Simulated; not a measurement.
# Fitting and testing ρ(T) of BaNi2P2 (I4/mmm)

Aim: condense the phonon-limited resistivity of BaNi2P2 (I4/mmm) into a transport Debye temperature and an amplitude, and test the fit on a temperature held back.

The resistivities were computed with an electronic-structure code (DFT PBEsol, scalar-relativistic, plane waves, PAW) from the linearised Boltzmann equation with harmonic phonons, on q 4×4×4, k 12×12×12, scattering 20×20×20; the fit below is done by hand on them.

## Step 1: What is given

The structure is tetragonal, space group I4/mmm (No. 139). The conventional cell has a = 3.858 Å, b = 3.858 Å, c = 11.861 Å, α = 90.00°, β = 90.00°, γ = 90.00°. Ba on site a has 8 P at 3.30 Å and 8 Ni at 3.54 Å as nearest neighbours. Around Ni on site d lie 4 P at 2.22 Å and 4 Ni at 2.73 Å and 4 Ba at 3.54 Å. P on site e is surrounded by 4 Ni at 2.22 Å and 4 Ba at 3.30 Å.

This is the relaxed cell of the run, from steps not shown here.

The mean resistivity of the three axes from 50 to 800 K, with one row held back; the colder rows stay outside the fit and test it at the end:

```csv
T (K),ρ (μΩ cm)
50,1.996
80,5.459
100,?
150,14.43
200,20.89
273,30.08
300,33.44
400,45.78
500,58.10
600,70.49
800,95.78
```

## Step 2: Model and fit

Bloch and Grüneisen's form is ρ(T) = A (T/Θ)⁵ J₅(Θ/T), with J₅(z) the integral of x⁵/((eˣ − 1)(1 − e⁻ˣ)) from 0 to z. It goes as T⁵ far below Θ and as A T/(4Θ) far above. For a trial Θ the best A is the geometric mean of ρ/[(T/Θ)⁵ J₅] over the rows, and the scatter of that ratio measures the fit:

```csv
Θ (K),A (μΩ cm),scatter (%)
148,61.01,19.7
196,85.18,10.9
222,99.69,5.8
246,114.1,2.8
270,129.6,6.4
308,156.7,15.0
368,206.2,29.5
```

The scatter is least at Θ = 246 K, with A = 114.1 μΩ cm (2.8 % r.m.s.).

```csv
T (K),computed,fit
50,1.996,1.922
80,5.459,5.727
150,14.43,15.04
200,20.89,21.35
273,30.08,30.28
300,33.44,33.53
400,45.78,45.43
500,58.10,57.22
600,70.49,68.94
800,95.78,92.30
```

## Step 3: Prediction and check

At T = 100 K, Θ/T = 2.460, J₅ = 6.662 and (T/Θ)⁵ = 0.01110, so the fit gives 8.439 μΩ cm. The computed value is 7.967 μΩ cm: the fit is off by +5.92 %. Outside its range, at 20 K, it gives 0.0496 against 0.0663 μΩ cm computed, 0.75 times that; at that temperature the run's own test moves by 5 % between meshes in the component that moves most. Among the rows used, the largest miss is +4.9 %, at 80 K.

## Step 4: What the two numbers mean

Θ = 246 K is 1.35 times ħω_log/k_B (182 K) and 0.50 of the highest phonon frequency (492 K). The high-temperature slope of the fit, A/(4Θ), is 0.116 μΩ cm/K. The same slope from the run's transport coupling and plasma energy, 2π k_B λ_tr/(ħ ε₀ ω_p²) with λ_tr = 0.707, 0.707, 0.650 (xx, yy, zz) and ħω_p = 5.57, 5.57, 3.82 (xx, yy, zz) eV, is 0.121 μΩ cm/K in the mean of the axes, +4.1 % from it. For comparison, the computed rows rise by 0.126 μΩ cm/K between the two hottest.

## Step 5: Results

```yaml
theta: 246 K
a: 114.1 μΩ cm
scatter_of_the_fit: 2.8 %
held_back_row_at_100_k_fit_against_computed: 8.439 against 7.967 μΩ cm
```

Two numbers, Θ = 246 K and A = 114 μΩ cm, hold the computed ρ(T) from 50 to 800 K within 2.85 % r.m.s. and predict the held-back row within 5.92 %. At 20 K, outside the rows fitted, it gives 0.75 times the computed value. The misses are not random: the largest is +4.9 %, at 80 K. By the run's own test the resistivity at 300 K moves by 4 % between its two finest scattering meshes, in the component that moves most. The mean hides an anisotropy: at 300 K the components are 25.2, 25.2, 50 (xx, yy, zz) μΩ cm. The relaxed volume lies -4.4 % from the database entry, whose temperature is not recorded here; volume shifts the phonons and ρ. The fit describes the calculation: impurities, thermal expansion, changes of phase and anharmonicity are in neither.

Run time: 5.4 min on 1 × NVIDIA GB200 with 16 threads of Arm Neoverse V2, shared host (DFPT phonons and electron-phonon coupling, PBEsol, BaNi2P2, 5 atoms, k-mesh 12×12×12, cutoff 420 eV, q-mesh 4×4×4, dense mesh 20×20×20).

[Logs are printed without paths, hosts, clocks, repeated set-up lines and the standing remarks that a program may print on its own settings, such as how far it seeks lower states.]

[Hosts, paths, dates, database ids (printed as entryN), source tags and the programs' standing remarks are cut or masked in the printed files.]
